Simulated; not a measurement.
# Bilayer MgTi3S6: surface electronic structure, part 2 of 2

Aim: the bands that angle-resolved photoemission would see on bilayer MgTi3S6, and the vacuum level.

DFT, PBE, plane-wave PAW, default files, scalar-relativistic (the session's first sound run).

So far, work function, upper face (eV): step 3 (relaxation) 5.37.

### Step 4. Bands by layer (continued)

Sums over each group's atoms; a table of it gives point samples, which can step over narrow peaks. DOS of the group against E, zero at the Fermi level; 7 of 15 lines; values in states/eV:

```csv
E (eV),other layers: S 3p,layer 2: Ti 3d,inner group: Ti 3d,layer 3: S 3p,layer 1: S 3p,inner group: S 3p,other layers: Ti 3d
-16,0,0,0,0,0,0,0
-15,0.00444,0.00332,0.00332,0.00439,0.00107,0.00103,0
-14,0.0164,0.0891,0.0894,0.0165,0.00469,0.00479,1.0e-5
-13,0.0355,0.0425,0.0639,0.00561,0.0107,0.0150,0.0102
-12,0.0458,0.00490,0.0101,1.6e-4,4.8e-4,0.0140,0.406
-11,0,0,0,0,0,0,0
-10,0,0,0,0,0,0,0
-9,0,0,0,0,0,0,0
-8,0,0,0,0,0,0,0
-7,0.676,0.0622,0.0644,0.658,0.0245,0.0286,2.6e-4
-6,0.390,0.0325,0.0336,0.378,0.0165,0.0207,1.9e-4
-5,2.41,0.384,0.417,1.81,0.543,0.801,0.196
-4,4.09,0.861,0.592,1.72,1.55,0.687,0.550
-3,3.81,0.688,0.564,0.319,2.14,1.96,1.71
-2,2.69,0.149,0.192,0.317,0.527,0.540,0.359
-1,1.68,7.3e-4,0.0892,0.00271,0.00271,0.0125,0.151
0,0.235,2.50,2.53,0.118,0.283,0.286,0.468
1,0.683,3.91,3.94,0.205,0.138,0.144,2.17
```

This run's widths, added to any smearing of the DOS itself: Gaussian 0.6 eV, Lorentzian 0.05 eV plus 0.08 an eV of depth. Intensity against binding energy, zero at the Fermi level; values in % of the maximum within 13 eV:

```
binding energy (eV)  21.2 eV  40.8 eV  1486.7 eV  5950 eV  9251.7 eV
                 -1     1.15     1.45      0.902    0.480      0.440
                  0     28.8     84.0       8.65     2.55       2.12
                  1     11.4     8.72       8.54     2.85       2.19
                  2     45.2     29.2       27.7     8.50       6.53
                  3     95.9     76.7       53.1     16.0       12.4
                  4     87.3     72.8       47.0     13.6       10.4
                  5     59.1     38.3       36.4     12.7       10.4
                  6     27.2     15.3       18.7     7.56       6.50
                  7     19.7     11.3       15.1     6.86       6.05
                  8     3.47     2.71       4.66     3.25       3.12
                  9     1.40     1.94       4.70     4.19       4.15
                 10    0.814     2.50       7.69     7.55       7.55
                 11    0.546     5.28       19.5     20.3       20.4
                 12        -     20.7       75.2     78.7       79.3
                 13        -     29.0       89.7     87.9       87.5
                 14        -     19.0       70.3     67.1       66.3
                 15        -     8.80       33.9     32.1       31.7
                 16        -     3.08       11.4     10.9       10.8
                 17        -     1.46       5.16     4.92       4.87
```

Maxima picked by a test of local sharpness, so broad peaks and shoulders can be missing; peaks within 0.45 eV of a curve's cut are left out. Valence peaks, by row:

```csv
photon energy (eV),binding energy (eV),height (% of the maximum within 13 eV),main shell,its share (%)
21.2,6.5,27.6,S 3p,88.46
21.2,3.9,88.19,S 3p,79.64
21.2,2.8,100,S 3p,80.16
21.2,0.2,34.6,Ti 3d,76.69
40.8,12.65,32.67,S 3s,77.31
40.8,6.5,15.56,Ti 3d,65.87
40.8,3.85,75.26,Ti 3d,82.51
40.8,2.85,78.35,Ti 3d,77.44
40.8,0.15,100,Ti 3d,97.88
1487,12.55,100,S 3s,97.35
1487,6.55,19.8,S 3p,66.78
1487,3.95,47.17,S 3p,83.08
1487,2.8,55.63,S 3p,79.69
1487,0.2,10.58,S 3p,40.97
5950,12.55,100,S 3s,97.54
5950,6.6,8.426,S 3s,45
5950,4.05,13.65,S 3p,57.52
5950,2.8,16.93,S 3p,53.25
9252,12.5,100,S 3s,97.49
9252,6.6,7.313,S 3s,51.19
9252,2.8,13.15,S 3s,48.42
```

The planar mean, electrostatic potential oscillates, so the rows of the table below give means over windows of 1.57 Å about each position, cut where the curve ends. Its maxima inside the range that stand out by 2 % of the span (Å: eV): 12.6: 4.39, 16.1: -4.86, 17.7: -4.00, 19.1: -3.94, 20.7: -4.85. Its minima: 9.8: -8.89, 15.3: -9.30, 16.8: -7.47, 18.4: -10.5, 20.0: -7.45, 21.5: -9.29.

From the Fermi level. Table of planar mean, electrostatic potential by z; means over each step:

z (Å), planar mean, electrostatic potential (eV) and a bar from the least value:
```
     0.79        5.6 ##############################
     2.35        5.8 ##############################
     3.92        5.8 ##############################
     5.49        5.7 ##############################
     7.06        4.5 ###########################
     8.63       -5.5 ######
    10.20       -7.5 #
    11.77       -1.1 ###############
    13.34       -1.1 ###############
    14.91       -8.1 
    16.48       -6.5 ####
    18.05       -7.1 ##
    19.62       -6.2 ####
    21.19       -7.4 ##
    22.76       -5.5 ######
    24.33        4.5 ###########################
    25.90        5.4 #############################
    27.47        5.4 #############################
    29.04        5.4 #############################
    30.61        5.5 #############################
```

The intensity has structure finer than the step of the table below, so its rows give means over 1 eV, whole bins alone (the curve runs from -17.2 to 1.43 eV). Peaks (eV: height): S K-beta -3.0: 100.0; S K-beta, E along x -3.8: 102; S K-beta, E along y -3.8: 102; S K-beta, E along z -2.9: 104; S L2,3 -12.5: 99.9.

Shapes are the site's partial DOS without matrix elements, which overweights lines from ligand s bands. The intensity by emission energy less the core level's binding energy, zero at the Fermi level; means over each step; values in % of the unpolarised maximum:

```csv
emission energy less the core level's binding energy (eV),S K-beta,"S K-beta, E along x","S K-beta, E along y","S K-beta, E along z","S L2,3",Ti L-alpha,"Mg L2,3"
-16,0.602,0.589,0.589,0.626,11.2,0.941,16.2
-15,0.842,0.821,0.821,0.882,31.3,2.14,39.1
-14,1.16,1.11,1.11,1.27,61.9,4.58,33.3
-13,1.55,1.40,1.40,1.86,87.5,8.08,13.9
-12,1.74,1.57,1.57,2.07,80.0,8.72,5.44
-11,1.83,1.76,1.76,1.97,25.9,3.59,2.95
-10,2.42,2.40,2.40,2.47,8.48,1.79,2.66
-9,3.94,3.93,3.93,3.94,4.32,1.74,4.06
-8,8.75,8.78,8.78,8.67,2.91,2.98,16.2
-7,23.0,22.9,22.9,23.3,3.31,8.33,78.8
-6,39.8,38.6,38.6,42.2,3.61,15.9,49.9
-5,68.4,68.3,68.3,68.7,4.43,40.7,18.5
-4,91.6,98.4,98.4,78.1,4.50,74.1,10.5
-3,97.7,97.3,97.4,98.4,5.64,94.5,8.33
-2,68.6,66.4,66.4,72.8,3.68,52.7,3.82
-1,31.4,27.9,27.8,38.3,1.33,33.0,3.12
0,12.6,10.5,10.5,16.3,1.05,55.1,8.89
```

The spectra weight each projected shell by its atomic cross section (Dirac–Hartree–Slater) and angular factor, for linear light with the analyser at 10° from the polarisation. Broadening, on top of any smearing of the DOS itself: a Gaussian of 0.6 eV and a Lorentzian of 0.05 eV plus 0.08 times the binding energy (full widths), Fermi edge at 77 K. Each atom is damped by exp[−depth/(λ cos θ)], θ = 45° from the normal, λ from the universal curve. Curves are cut 10 eV under the photon energy, above any shell that the free atom's threshold puts out of reach, or at the lower edge of the window: 11.2 eV at 21.2 eV, 17.2 eV at 40.8 eV, 17.2 eV at 1486.7 eV, 17.2 eV at 5950 eV and 17.2 eV at 9251.7 eV. A star in tables and legends marks shells that hold the states left over by the projection (1.2 % of the filled ones), a stand-in for orbitals that the files don't project on. Dipole terms alone, which is rough above 3 keV; no background, satellites or final-state effects.

Share of each shell in the spectrum's area (%), by photon energy:

```csv
shell,21.2 eV,40.8 eV,1486.7 eV,5950 eV,9251.7 eV
S 3s,0.0,18.6,63.1,86.1,89.1
S 3p,78.2,11.9,30.9,8.7,5.4
Ti 4s,0.2,0.8,2.3,4.2,4.7
Ti 3d,21.4,68.3,2.7,0.3,0.1
```

Cross sections used, in Mb an electron:

```csv
shell,21.2 eV,40.8 eV,1486.7 eV,5950 eV,9251.7 eV
S 3s,-,0.21,9.8e-4,3.4e-5,1.0e-5
S 3p,1.1,0.14,2.5e-4,2.5e-6,5.0e-7
Ti 4s,0.081,0.061,2.3e-4,1.0e-5,3.3e-6
Ti 3d,2.5,2.0,9.2e-5,3.0e-7,4.2e-8
```

Regions along c: top from 20.7 to 26.8 Å, middle from 13.5 to 17.7 Å, bottom from 4.5 to 10.6 Å.

States with weight above 0.08 nearest the zero at K of the zone, within the window kept, -7.2 to 2.1 eV (levels that the program groups as degenerate share a row):

| E (eV) | weight, total | weight, top | weight, middle | weight, bottom |
| --- | --- | --- | --- | --- |
| 0.52 | 1.00 | 0.41 | 0.46 | 0.00 |
| 0.53 | 1.00 | 0.39 | 0.46 | 0.00 |
| 0.62 | 1.00 | 0.20 | 0.76 | 0.01 |
| 0.63 | 1.00 | 0.69 | 0.22 | 0.00 |
| 0.78 | 1.00 | 0.00 | 0.01 | 0.88 |
| 0.95 | 1.00 | 0.48 | 0.43 | 0.01 |
| 0.96 | 1.00 | 0.41 | 0.50 | 0.01 |
| 1.35 | 1.00 | 0.00 | 0.02 | 0.86 |
| 1.40 | 1.00 | 0.00 | 0.02 | 0.90 |
| 2.01 | 1.00 | 0.11 | 0.76 | 0.03 |

States with weight above 0.08 nearest the zero at Γ of the zone, within the window kept, -7.2 to 2.1 eV (levels that the program groups as degenerate share a row):

```csv
E (eV),"weight, total","weight, top","weight, middle","weight, bottom"
-0.32,1.00,0.00,0.00,0.54
-0.32,1.00,0.00,0.00,0.54
0.07,1.00,0.03,0.96,0.00
0.07,1.00,0.04,0.95,0.00
0.07,1.00,0.88,0.03,0.00
0.07,1.00,0.87,0.04,0.00
0.25,1.00,0.00,0.00,0.90
0.25,1.00,0.00,0.00,0.90
0.47,1.00,0.74,0.01,0.00
0.59,1.00,0.01,0.72,0.14
```

States with weight above 0.08 nearest the zero at M of the zone, within the window kept, -7.2 to 2.1 eV (levels that the program groups as degenerate share a row):

| E (eV) | weight, total | weight, top | weight, middle | weight, bottom |
| --- | --- | --- | --- | --- |
| -0.45 | 1.00 | 0.57 | 0.24 | 0.02 |
| -0.36 | 1.00 | 0.26 | 0.55 | 0.06 |
| 0.08 | 1.00 | 0.00 | 0.04 | 0.74 |
| 1.07 | 1.00 | 0.00 | 0.99 | 0.00 |
| 1.07 | 1.00 | 0.98 | 0.00 | 0.00 |
| 1.17 | 1.00 | 0.00 | 0.00 | 0.97 |
| 1.22 | 1.00 | 0.41 | 0.44 | 0.00 |
| 1.31 | 1.00 | 0.45 | 0.51 | 0.00 |
| 1.48 | 1.00 | 0.00 | 0.00 | 0.93 |
| 1.68 | 1.00 | 0.32 | 0.41 | 0.00 |

The largest force component on a free atom is 0.118 eV/Å. The relaxation held a dispersion term that this run leaves out, so the two needn't agree; the term doesn't enter the levels. At the Fermi level the DOS is 7.01 states/eV a cell, and on the broadened curves Ti 3d holds 80 % of the total there.

### Step 5. With RPBE

This step: DFT, RPBE, plane-wave PAW, default files, scalar-relativistic.

The run is repeated with RPBE on the same cell, to see how much the levels hang on the functional.

input.yaml

```yaml
crystal:
  lattice:
    - [3.495778066, 0.0, 0.0]
    - [1.747570513, 3.028102534, 0.0]
    - [0.0, 0.0, 30.8062184783]
  atoms:
    - { symbol: S, position: [0.666554148, 0.6671274116, 0.7408722947] }
    - { symbol: Ti, position: [0.9999042707, 0.0005479948, 0.6981971361] }
    - { symbol: S, position: [0.3332013917, 0.3338604373, 0.6467385049] }
    - { symbol: Mg, position: [0.9998587114, 0.0004721038, 0.5965757763] }
    - { symbol: S, position: [0.6665351583, 0.6671481395, 0.5464905991] }
    - { symbol: Ti, position: [-0.0001240315, 0.0004415833, 0.4950286075] }
    - { symbol: S, position: [0.3332035911, 0.3338878988, 0.4525614435] }
    - { symbol: S, position: [0.6665835645, 0.6672788661, 0.3640183016] }
    - { symbol: Ti, position: [-7.97238e-05, 0.0007677792, 0.3192920861] }
    - { symbol: S, position: [0.3332117246, 0.3340589375, 0.2746743382] }
kpoints:
  mp_grid: { grid: [12, 12, 1] }
scf:
  occupations: { method: fermi_dirac, width: 0.05 }
  n_extra_bands: 11
hamiltonian:
  xc: rpbe
  pseudopotentials: { kind: paw }
output:
  forces: true
  write_potential: true
  volumetric_format: []
  eigenstates:
    kpoints:
      - [-0.33333333, 0.33333333, 0.0]
      - [-0.36666667, 0.31666667, 0.0]
      - [-0.4, 0.3, 0.0]
      - [-0.43333333, 0.28333333, 0.0]
      - [-0.46666667, 0.26666667, 0.0]
      - [0.5, 0.25, 0.0]
      # [... 40 more points ...]
      - [-0.36666667, 0.26666667, 0.0]
      - [-0.35, 0.3, 0.0]
    e_range: [-8.0, 4.0]
    unfold:
      supercell_matrix: [[1, 0, 0], [0, 1, 0], [0, 0, 1]]
      layers:
        axis: 3
        edges: [0.14483, 0.342572, 0.439368, 0.576179, 0.672467, 0.870716]
efield:
  axis: 3
  dipole_correction: true
```

Command:

```console
dft run input.yaml --threads 4 --pin off --max-ram 12288MiB --backend cpu --events-out ev --progress --plain --runs-dir out
```

Wall time 74 s (4 threads of Arm Neoverse V1, shared host); peak memory 1.2 GiB; 4.9 min of CPU time.

This step gave:

```yaml
free_energy: -14884.6016 eV
energy_at_zero_smearing: -14884.5725 eV
smearing_term_ts: 0.05821 eV
fermi_energy: 2.708 eV
work_function_upper_face: 5.278 eV
work_function_lower_face: 5.655 eV
```

A(k,E), total over k along the path and E. Zero: Fermi level.

Ten even steps from '0' (0.1 eV⁻¹) to '9' (10.5 eV⁻¹), each cell a mean:
```
333344443310001333222222234333
222222221100000112222234433222
456665433211111233445788887654
876555555664345665543210113578
123333456779997643222111122321
000011100012531123333322331000
000000001123122110000011000000
000001111232223222110000000000
000111011113431101123221100000
011100223454345542100122232110
543345555322222235654443333345
344565433543334533445666666543
334432334345554344322222223433
332234665455445445666544432233
765455322311111322233333333457
333442233111111123222211134443
113211221111011112222244444311
222112100000000000111111000122
321110000000000000011000000023
122211111000000011112210011221
000000000011111100000122221100
000000000000000000000000000000
```
Columns: k along the path (Å⁻¹) from 0 to 2.83; rows upwards: E (eV) from -7.7 to 2.24.

Peaks of A(k,E) at the labelled points: for each region the eleven nearest the zero at most, each over 6 % of that point's highest, and the highest may be left out; weight and spread sum the levels within three half widths or 0.3 eV, so near peaks share levels. Peaks of the spectral function, the first 40 of 113 rows:

```csv
point,weight on,E (eV),A (1/eV),weight near the peak,rms spread of levels (eV)
K,total,-3.6,6.307,2,0.049
K,total,-3.56,6.285,2,0.049
K,total,-2.84,8.687,3,0.115
K,total,-2.6,6.44,5,0.193
K,total,-2.46,7.096,3,0.094
K,total,0.6,12.64,5,0.095
K,total,0.78,8.058,7,0.169
K,total,0.94,9.82,3,0.077
K,total,1.36,8.02,2,0.022
K,total,2.02,7.996,2,0.015
K,top,-6.16,0.691,0.166,0.002
K,top,-5.74,0.369,0.078,0
K,top,-4.88,2.015,0.499,0.013
K,top,-4.22,3.111,0.81,0.045
K,top,-3.54,3.148,0.935,0.046
K,top,-2.84,3.836,0.948,0.003
K,top,0.62,5.057,1.697,0.052
K,top,0.94,3.885,0.893,0.003
K,top,2.02,3.401,0.853,0.01
K,middle,-6.16,3.66,0.878,0.002
K,middle,-5.74,2.076,0.476,0
K,middle,-4.92,3.447,0.878,0.018
K,middle,-4.38,2.902,0.96,0.103
K,middle,-3.62,2.234,0.656,0.046
K,middle,-2.86,2.137,0.574,0.077
K,middle,-2.48,0.55,0.187,0.092
K,middle,0.6,5.788,1.909,0.05
K,middle,0.94,4.076,0.943,0.017
K,middle,2,3.466,0.874,0.01
K,bottom,-4.38,2.308,1.651,0.104
K,bottom,-4.14,4.292,1.651,0.104
K,bottom,-3.62,0.819,0.195,0.044
K,bottom,-2.84,1.031,0.674,0.108
K,bottom,-2.58,2.989,1.928,0.143
K,bottom,-2.38,4.25,1.767,0.098
K,bottom,0.78,3.672,0.914,0.032
K,bottom,1.36,6.528,1.76,0.022
Γ,total,-2.46,4.471,1,0
Γ,total,-1.84,9.869,4,0.078
Γ,total,-1.7,9.883,4,0.078
```

The planar mean, electrostatic potential oscillates, so the rows of the table below give means over windows of 1.57 Å about each position, cut where the curve ends. Its maxima inside the range that stand out by 2 % of the span (Å: eV): 12.6: 4.24, 16.1: -4.98, 17.7: -4.12, 19.1: -4.07, 20.7: -4.97. Its minima: 9.8: -8.99, 15.3: -9.40, 16.8: -7.53, 18.4: -10.6, 20.0: -7.52, 21.5: -9.39.

From the Fermi level. The planar mean, electrostatic potential by z; means over each step:

| z (Å) | planar mean, electrostatic potential (eV) |
| --- | --- |
| 0.79 | 5.53 |
| 2.35 | 5.65 |
| 3.92 | 5.66 |
| 5.49 | 5.65 |
| 7.06 | 4.37 |
| 8.63 | -5.58 |
| 10.20 | -7.62 |
| 11.77 | -1.23 |
| 13.34 | -1.22 |
| 14.91 | -8.25 |
| 16.48 | -6.59 |
| 18.05 | -7.26 |
| 19.62 | -6.27 |
| 21.19 | -7.52 |
| 22.76 | -5.59 |
| 24.33 | 4.39 |
| 25.90 | 5.27 |
| 27.47 | 5.28 |
| 29.04 | 5.28 |
| 30.61 | 5.37 |

Levels are drawn here with a half width of 0.08 eV, so heights of A(k,E) don't compare between steps with other widths.

Side by side:

| quantity | this run | base run | difference |
| --- | --- | --- | --- |
| work function, upper face (eV) | 5.2779 | 5.3745 | -0.0966 |
| work function, lower face (eV) | 5.6552 | 5.7527 | -0.0975 |

One result that differs is the work function, upper face, 5.28 eV against 5.37 eV.

### Step 6. Summary of results

```
work function : 5.37 eV (other face 5.75 eV)
```

**Reading.** The Fermi level of bilayer MgTi3S6 lies 5.37 eV (other face 5.75 eV) below the vacuum. At 21.2 eV the valence spectrum has its highest listed peaks within 10.8 eV at 0.2 eV (Ti 3d), 2.8 eV (S 3p), 3.9 eV (S 3p) and 6.5 eV (S 3p). At 1486.7 eV the valence spectrum has its highest listed peaks within 13 eV at 2.8 eV (S 3p), 4.0 eV (S 3p) and 12.6 eV (S 3s). The shell named is the one with most of the intensity, cross sections included, not always the one with most states there. In the main run, from 1486.7 eV towards hard X-rays the S 3s share grows by 26 points, as its cross section falls more slowly with photon energy than those of the shells it gains on. With RPBE, the work function moves from 5.37 to 5.28 eV. The run has no spin polarisation and ends without a clear gap; magnetic or distorted states weren't searched for. The structure comes from a computed Materials Project entry, not from a measurement. The in-plane lattice is the parent's, not this functional's own. Small or evenly spaced maxima in the DOS and spectra can be ripples of the k-mesh.

[Logs are printed without paths, hosts, clocks, repeated set-up lines and the standing remarks that a program may print on its own settings, such as how far it seeks lower states.]

[Hosts, paths, dates, database ids (printed as entryN), source tags and the programs' standing remarks are cut or masked in the printed files.]

[Maps of the electrostatic potential energy from the program leave out the sawtooth potential of an applied field or a dipole correction, so their vacuum need not be flat; work functions include it.]
